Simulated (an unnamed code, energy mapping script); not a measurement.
# EuS in the rock-salt structure: J from the energies of magnetic orders, part 3 of 3

How strongly do the moments of EuS in the rock-salt structure couple under PBE+U (6.6 eV)? The plan is to run several orders and fit a Heisenberg model.

PBE with U = 6.6 eV on Eu f, ortho-atomic projectors; plane waves, U on orthogonalised atomic orbitals unless named otherwise, collinear spin, no spin–orbit coupling.

So far. Step 9 (Run 6 (uncompensated ++−; cell C, 6 atoms)): The run ends ferrimagnetic, 3.83 meV a magnetic atom above the parallel order of its cell. Step 10 (Order 7: parallel, cell D of 6 atoms): The run ends ferromagnetic. For each magnetic atom its energy differs from the parallel run of the first cell by -0.24 meV, an error that one common reference would have brought in.

## 11. Uncompensated ++− start in cell D (6 atoms)

This order reverses 4 of the 12 neighbours at 4.25 Å, 4 of the 6 neighbours at 6.01 Å and 12 of the 24 neighbours at 7.36 Å, counted for an average magnetic atom.

File input.yaml:

```yaml
crystal:
  lattice:
    - [0.0, 3.004001738, 3.004001738]
    - [-3.004001738, 0.0, -3.004001738]
    - [-6.008003476, -6.008003476, 6.008003476]
  atoms:
    - { symbol: Eu, position: [0.0, 0.0, 0.0], spin: 7.0 }
    - { symbol: Eu, position: [0.333333333, 0.666666667, 0.666666667], spin: 7.0 }
    - { symbol: Eu, position: [0.666666667, 0.333333333, 0.333333333], spin: -7.0 }
    - { symbol: S, position: [0.666666667, 0.333333333, 0.833333333] }
    - { symbol: S, position: [0.0, 0.0, 0.5] }
    - { symbol: S, position: [0.333333333, 0.666666667, 0.166666667] }
magnetization:
  spin_polarized: true
kpoints:
  mp_grid: { grid: [7, 7, 3] }
hamiltonian:
  xc: pbe
  hubbard:
    sites:
      - { species: Eu, l: f, u_eff: 6.6 }
      - { site: 0, l: f, u_eff: 6.6, starting_ns: [{ spin: up, occupation_matrix: eu1_major }, { spin: down, occupation_matrix: eu1_minor }] }
      - { site: 1, l: f, u_eff: 6.6, starting_ns: [{ spin: up, occupation_matrix: eu1_major }, { spin: down, occupation_matrix: eu1_minor }] }
      - { site: 2, l: f, u_eff: 6.6, starting_ns: [{ spin: up, occupation_matrix: eu1_minor }, { spin: down, occupation_matrix: eu1_major }] }
    projectors: ortho-atomic
    occupation_matrices:
      eu1_major:
        matrix:
          - [0.993, 0.0, 0.0, 0.0, 0.0, 0.0, 0.0]
          - [0.0, 0.995, 0.0, 0.0, 0.0, 0.001, 0.0]
          - [0.0, 0.0, 0.995, 0.0, 0.0, 0.0, -0.001]
          - [0.0, 0.0, 0.0, 0.996, 0.0, 0.0, 0.0]
          - [0.0, 0.0, 0.0, 0.0, 0.996, 0.0, 0.0]
          - [0.0, 0.001, 0.0, 0.0, 0.0, 0.994, 0.0]
          - [0.0, 0.0, -0.001, 0.0, 0.0, 0.0, 0.994]
      eu1_minor:
        matrix:
          - [0.003, 0.0, 0.0, 0.0, 0.0, 0.0, 0.0]
          - [0.0, 0.002, 0.0, 0.0, 0.0, -0.001, 0.0]
          - [0.0, 0.0, 0.002, 0.0, 0.0, 0.0, 0.001]
          - [0.0, 0.0, 0.0, 0.001, 0.0, 0.0, 0.0]
          - [0.0, 0.0, 0.0, 0.0, 0.001, 0.0, 0.0]
          - [0.0, -0.001, 0.0, 0.0, 0.0, 0.002, 0.0]
          - [0.0, 0.0, 0.001, 0.0, 0.0, 0.0, 0.002]
scf:
  occupations: { method: fermi_dirac, width: 0.03 }
output:
  eigenvalues: true
```

Started as:

```
> dft run input.yaml --threads 4 --pin off --max-ram 8192MiB --backend cpu --events-out ev --progress --plain --runs-dir out
```

Numbers of over 12 decimals in the logs are rounded to 6 here.

What it wrote:

```text
[...]
Crystal: 6 atoms, lattice volume = 162.649 Å³
Basis set: ecut = 420 eV, 3185 PW (Γ)
Bands: 54, of which v1, the nominal top of the filled ones, is band 35 counted from 1 (34 counted from 0)
Symmetry: 4 space group operations
k-points: 44 of 147
[...]
Starting moments: Σ|m| = 21 μB on 3 of 6 sites
[...]
k-point 0 ↑: bands = [... 31 lower, 7.5345, 7.6047, 7.6594, 7.6594, 8.3571, 8.3715, 8.3715, 11.0253, ... 15 higher]
  k-point 1 ↑: bands = [... 31 lower, 7.5345, 7.6558, 7.7556, 7.7556, 8.1006, 8.2299, 8.2299, 11.3400, ... 15 higher]
  k-point 2 ↑: bands = [... 31 lower, 7.5482, 7.6243, 7.6398, 7.6875, 7.9611, 8.1306, 8.1807, 11.2611, ... 15 higher]
  k-point 43 ↓: bands = [... 31 lower, 10.0166, 11.3982, 12.7456, 13.5412, 13.7365, 13.8020, 14.0091, 14.1193, ... 15 higher]
Occupation matrices written to <dir>
[key lines of the parts left out:]
SCF converged after 14 iterations
Magnetization: 7.0000 μB (38.0000 up, 31.0000 down)
Free energy (F): -29017.650520 eV
Fermi energy:    9.026604 eV
```

The job ended after 28 s (4 threads of Arm Neoverse V1, shared host; peak memory 1 GiB; 1.7 min of CPU time).

The run ends ferrimagnetic, 1.75 meV a magnetic atom above the parallel order of its cell.

## 12. Parallel start in cell E (6 atoms)

The parallel order again, as the reference for this cell.

This run holds the same structure in another cell (c 10.406 → 9.499 Å, α 90.0 → 102.9°, β 90.0 → 102.9°, γ 120.0 → 90.0°).

Changes to input.yaml since step 11:

```diff
@@ -3,11 +3,11 @@
     - [0.0, 3.004001738, 3.004001738]
-    - [-3.004001738, 0.0, -3.004001738]
-    - [-6.008003476, -6.008003476, 6.008003476]
+    - [0.0, 3.004001738, -3.004001738]
+    - [-9.012005214, -3.004001738, 0.0]
   atoms:
     - { symbol: Eu, position: [0.0, 0.0, 0.0], spin: 7.0 }
-    - { symbol: Eu, position: [0.333333333, 0.666666667, 0.666666667], spin: 7.0 }
-    - { symbol: Eu, position: [0.666666667, 0.333333333, 0.333333333], spin: -7.0 }
-    - { symbol: S, position: [0.666666667, 0.333333333, 0.833333333] }
-    - { symbol: S, position: [0.0, 0.0, 0.5] }
-    - { symbol: S, position: [0.333333333, 0.666666667, 0.166666667] }
+    - { symbol: Eu, position: [0.333333333, 0.333333333, 0.666666667], spin: 7.0 }
+    - { symbol: Eu, position: [0.666666667, 0.666666667, 0.333333333], spin: 7.0 }
+    - { symbol: S, position: [0.833333333, 0.833333333, 0.666666667] }
+    - { symbol: S, position: [0.166666667, 0.166666667, 0.333333333] }
+    - { symbol: S, position: [0.5, 0.5, 0.0] }
 magnetization:
@@ -15,3 +15,3 @@
 kpoints:
-  mp_grid: { grid: [7, 7, 3] }
+  mp_grid: { grid: [6, 6, 6] }
 hamiltonian:
@@ -23,3 +23,3 @@
       - { site: 1, l: f, u_eff: 6.6, starting_ns: [{ spin: up, occupation_matrix: eu1_major }, { spin: down, occupation_matrix: eu1_minor }] }
-      - { site: 2, l: f, u_eff: 6.6, starting_ns: [{ spin: up, occupation_matrix: eu1_minor }, { spin: down, occupation_matrix: eu1_major }] }
+      - { site: 2, l: f, u_eff: 6.6, starting_ns: [{ spin: up, occupation_matrix: eu1_major }, { spin: down, occupation_matrix: eu1_minor }] }
     projectors: ortho-atomic
```

What it wrote:

```text
[...]
Crystal: 6 atoms, lattice volume = 162.649 Å³
Basis set: ecut = 420 eV, 3183 PW (Γ)
Bands: 54, of which v1, the nominal top of the filled ones, is band 35 counted from 1 (34 counted from 0)
Symmetry: 24 space group operations
k-points: 46 of 216
[...]
Starting moments: Σ|m| = 21 μB on 3 of 6 sites
[...]
k-point 0 ↑: bands = [... 31 lower, 7.4573, 7.4573, 7.4927, 7.4927, 7.5221, 7.5221, 7.5222, 8.1291, ... 15 higher]
  k-point 1 ↑: bands = [... 31 lower, 7.4605, 7.4650, 7.4660, 7.5179, 7.5179, 7.5187, 7.5458, 8.1221, ... 15 higher]
  k-point 2 ↑: bands = [... 31 lower, 7.4718, 7.4763, 7.4840, 7.5059, 7.5059, 7.5088, 7.6344, 8.0273, ... 15 higher]
  k-point 45 ↓: bands = [... 31 lower, 14.2662, 14.2662, 15.1621, 15.1621, 15.6077, 16.1302, 16.1303, 16.1550, ... 15 higher]
Occupation matrices written to <dir>
[key lines of the parts left out:]
SCF converged after 11 iterations
Magnetization: 21.0000 μB (45.0000 up, 24.0000 down)
Free energy (F): -29017.655225 eV
Fermi energy:    9.006181 eV
```

The job ended after 32 s (4 threads; peak memory 1 GiB; 1.7 min of CPU time).

The run ends ferromagnetic. For each magnetic atom its energy differs from the parallel run of the first cell by -0.06 meV, an error that one common reference would have brought in.

## 13. Order 10: uncompensated ++−, cell E of 6 atoms

This order reverses 5.33 of the 12 neighbours at 4.25 Å, 1.33 of the 6 neighbours at 6.01 Å and 16 of the 24 neighbours at 7.36 Å, counted for an average magnetic atom.

Changes to input.yaml since step 12:

```diff
@@ -8,3 +8,3 @@
     - { symbol: Eu, position: [0.333333333, 0.333333333, 0.666666667], spin: 7.0 }
-    - { symbol: Eu, position: [0.666666667, 0.666666667, 0.333333333], spin: 7.0 }
+    - { symbol: Eu, position: [0.666666667, 0.666666667, 0.333333333], spin: -7.0 }
     - { symbol: S, position: [0.833333333, 0.833333333, 0.666666667] }
@@ -23,3 +23,3 @@
       - { site: 1, l: f, u_eff: 6.6, starting_ns: [{ spin: up, occupation_matrix: eu1_major }, { spin: down, occupation_matrix: eu1_minor }] }
-      - { site: 2, l: f, u_eff: 6.6, starting_ns: [{ spin: up, occupation_matrix: eu1_major }, { spin: down, occupation_matrix: eu1_minor }] }
+      - { site: 2, l: f, u_eff: 6.6, starting_ns: [{ spin: up, occupation_matrix: eu1_minor }, { spin: down, occupation_matrix: eu1_major }] }
     projectors: ortho-atomic
```

What it wrote:

```text
[...]
Crystal: 6 atoms, lattice volume = 162.649 Å³
Basis set: ecut = 420 eV, 3183 PW (Γ)
Bands: 54, of which v1, the nominal top of the filled ones, is band 35 counted from 1 (34 counted from 0)
Symmetry: 8 space group operations
k-points: 46 of 216
[...]
Starting moments: Σ|m| = 21 μB on 3 of 6 sites
[...]
k-point 0 ↑: bands = [... 31 lower, 7.6282, 7.6282, 8.1367, 8.1367, 8.3541, 8.4204, 8.4204, 9.8118, ... 15 higher]
  k-point 1 ↑: bands = [... 31 lower, 7.6242, 7.6242, 8.1415, 8.1415, 8.1891, 8.3938, 8.3938, 9.7231, ... 15 higher]
  k-point 2 ↑: bands = [... 31 lower, 7.6143, 7.6143, 7.9241, 8.1542, 8.1542, 8.3390, 8.3390, 9.6201, ... 15 higher]
  k-point 45 ↓: bands = [... 31 lower, 9.7803, 10.8850, 11.3108, 13.4819, 13.5604, 13.7126, 13.8130, 13.9442, ... 15 higher]
Occupation matrices written to <dir>
[key lines of the parts left out:]
SCF converged after 12 iterations
Magnetization: 7.0000 μB (38.0000 up, 31.0000 down)
Free energy (F): -29017.645430 eV
Fermi energy:    9.009276 eV
```

It took 23 s on 4 threads; peak memory 1 GiB; 87 s of CPU time.

The run ends ferrimagnetic, 3.27 meV a magnetic atom above the parallel order of its cell.

## 14. From energies to couplings

Each energy difference is a sum of couplings weighted by the pairs that the order reverses. A few near shells are fitted to the differences by least squares. Energies are those extrapolated to zero occupation width, not the free energies F.

The orders that converged (zero: parallel moments in the same cell):

```csv
order,atoms,energy (meV a magnetic atom),moments (μB),moments kept as typed,"opposed neighbours at 4.25, 6.01, 7.36 Å"
parallel in cell A,4,0.00,6.89,yes,"0, 0, 0"
compensated +− in cell A,4,5.28,6.88,yes,"8, 0, 16"
parallel in cell B,4,0.00,6.89,yes,"0, 0, 0"
compensated +− in cell B,4,2.60,6.89,yes,"6, 6, 12"
parallel in cell C,6,0.00,6.89,yes,"0, 0, 0"
uncompensated ++− in cell C,6,3.83,6.88,yes,"6.67, 2.67, 8"
parallel in cell D,6,0.00,6.89,yes,"0, 0, 0"
uncompensated ++− in cell D,6,1.75,6.89,yes,"4, 4, 12"
parallel in cell E,6,0.00,6.89,yes,"0, 0, 0"
uncompensated ++− in cell E,6,3.27,6.88,yes,"5.33, 1.33, 16"
```

The Heisenberg fit (each pair counts twice, positive J is ferromagnetic):

```csv
pair,distance (Å),neighbours,J (meV)
Eu–Eu,4.25,12,0.330
Eu–Eu,6.01,6,-0.114
Eu–Eu,7.36,24,8.0e-4
```

Adding the shell at 8.50 Å gives 0.33, -0.11, 6.4e-4 and 0.0031 meV and a mean-field temperature of 25.6 K.

In mean field these couplings order at 25.5 K, at q = 0 (the pattern repeats with the chemical cell).

## 15. Finite temperature

Mean field ignores fluctuations and overstates the ordering temperature, so the model is also sampled. The heat capacity peaks where order sets in.

Classical unit spins with these couplings on 8×8×8 copies of a cell that holds the lowest order (512 spins), heat-bath sweeps, cooled from random directions, 1009 sweeps to settle and 3027 measured at each temperature, averaged over 4 runs.

```
T (K)  order along the lowest pattern  net moment  heat capacity (k_B a spin)
 3.06                            0.95        0.95                        1.02
 5.23                            0.90        0.90                        1.07
 8.49                            0.83        0.83                        1.16
 10.7                            0.78        0.78                        1.30
 12.8                            0.72        0.72                        1.38
 16.1                            0.59        0.59                        1.83
 18.3                            0.44        0.44                        2.12
 20.4                            0.23        0.23                        1.31
 22.6                            0.14        0.14                        0.61
 25.9                            0.10        0.10                        0.37
 28.0                            0.09        0.09                        0.27
```

The smoothed heat capacity peaks at 18.1 K.

## 16. Outcome

| Property | Result |
| --- | --- |
| lowest order tried | parallel |
| largest fitted value, Eu–Eu at 4.25 Å | 0.330 meV |
| ordering temperature, mean field | 25.5 K |
| heat-capacity peak, Monte Carlo | 18.1 K |

In words: Of the orders tried, EuS in the rock-salt structure prefers parallel moments under PBE+U (6.6 eV), and the heat capacity of the fitted model peaks near 18 K (Monte Carlo, classical spins). The largest fitted coupling is the Eu–Eu pair at 4.25 Å, ferromagnetic at 0.33 meV, across a ligand at about 90°. The orders also reverse pairs at 8.50 Å, which are not fitted, so the fitted values hold their part too. With 5 differences for 3 couplings the fit misses by 0.024 meV at most, a small part of the spread. Moments change by under 0.1 % against the parallel run of the same cell, so their size stays put. Monte Carlo puts the peak at 0.71 of the mean-field temperature, since mean field leaves out fluctuations. In tests on simple cubic and body-centred models such peaks lay 5 to 6 % under the bulk value. The parallel order holds 7 μB a magnetic atom, spin 3.5; the common factor (S+1)/S would raise the classical 18.1 K to 23.3 K, a correction that often overshoots. The classical value and the one scaled by (S+1)/S differ by a factor of 1.3, so closeness of either to the measured temperature is partly a matter of convention. The cell was built from a prototype and relaxed; a distortion that needs a larger cell, or another structure that the compound may prefer, is not captured.

22 further runs of the session are left out of this account and of its counts and ranges: runs hit by known faults of a program or its files, repeats, responses too ill-conditioned to give a U, cells squeezed past sense, harmless faults, or fits whose shells could not be counted again from the structure.

Comparison with the measured values:

| quantity | measured | PBE (U 6.9 eV) | PBE+U (6.6 eV), Monte Carlo | PBE+U (6.6 eV), Monte Carlo × (S+1)/S |
| --- | --- | --- | --- | --- |
| lattice constant a (Å) | 5.9691 | 6.008 (+0.7 %) | - | - |
| ordering temperature (spin model) (K) | 16.2 | - | 18.1 (+11.7 %) | 23.3 (+43.7 %) |

Measured values from pmc:9457925 (2022) and pmc:8786971 (2022).

Verdict: The lattice constant a is off by +0.7 %. The ordering temperature is off by +11.7 % at PBE+U (6.6 eV), Monte Carlo: fair agreement. The grades are ours: good and fair within 0.7 and 1.5 % for the lattice constant a. Zero-point motion and thermal expansion are not in the computed lattice constants.

[Logs and program files are shortened in this print: banners, set-up blocks, solver, clock and traceback lines can be left out without a mark of their own.]

[Logs are printed without paths, hosts, clocks, repeated set-up lines and the standing remarks that a program may print on its own settings, such as how far it seeks lower states.]

[Hosts, paths, dates, database ids (printed as entryN), source tags and the programs' standing remarks are cut or masked in the printed files.]

[Where a cell is said to come from a database of computed structures, the database is the Materials Project.]
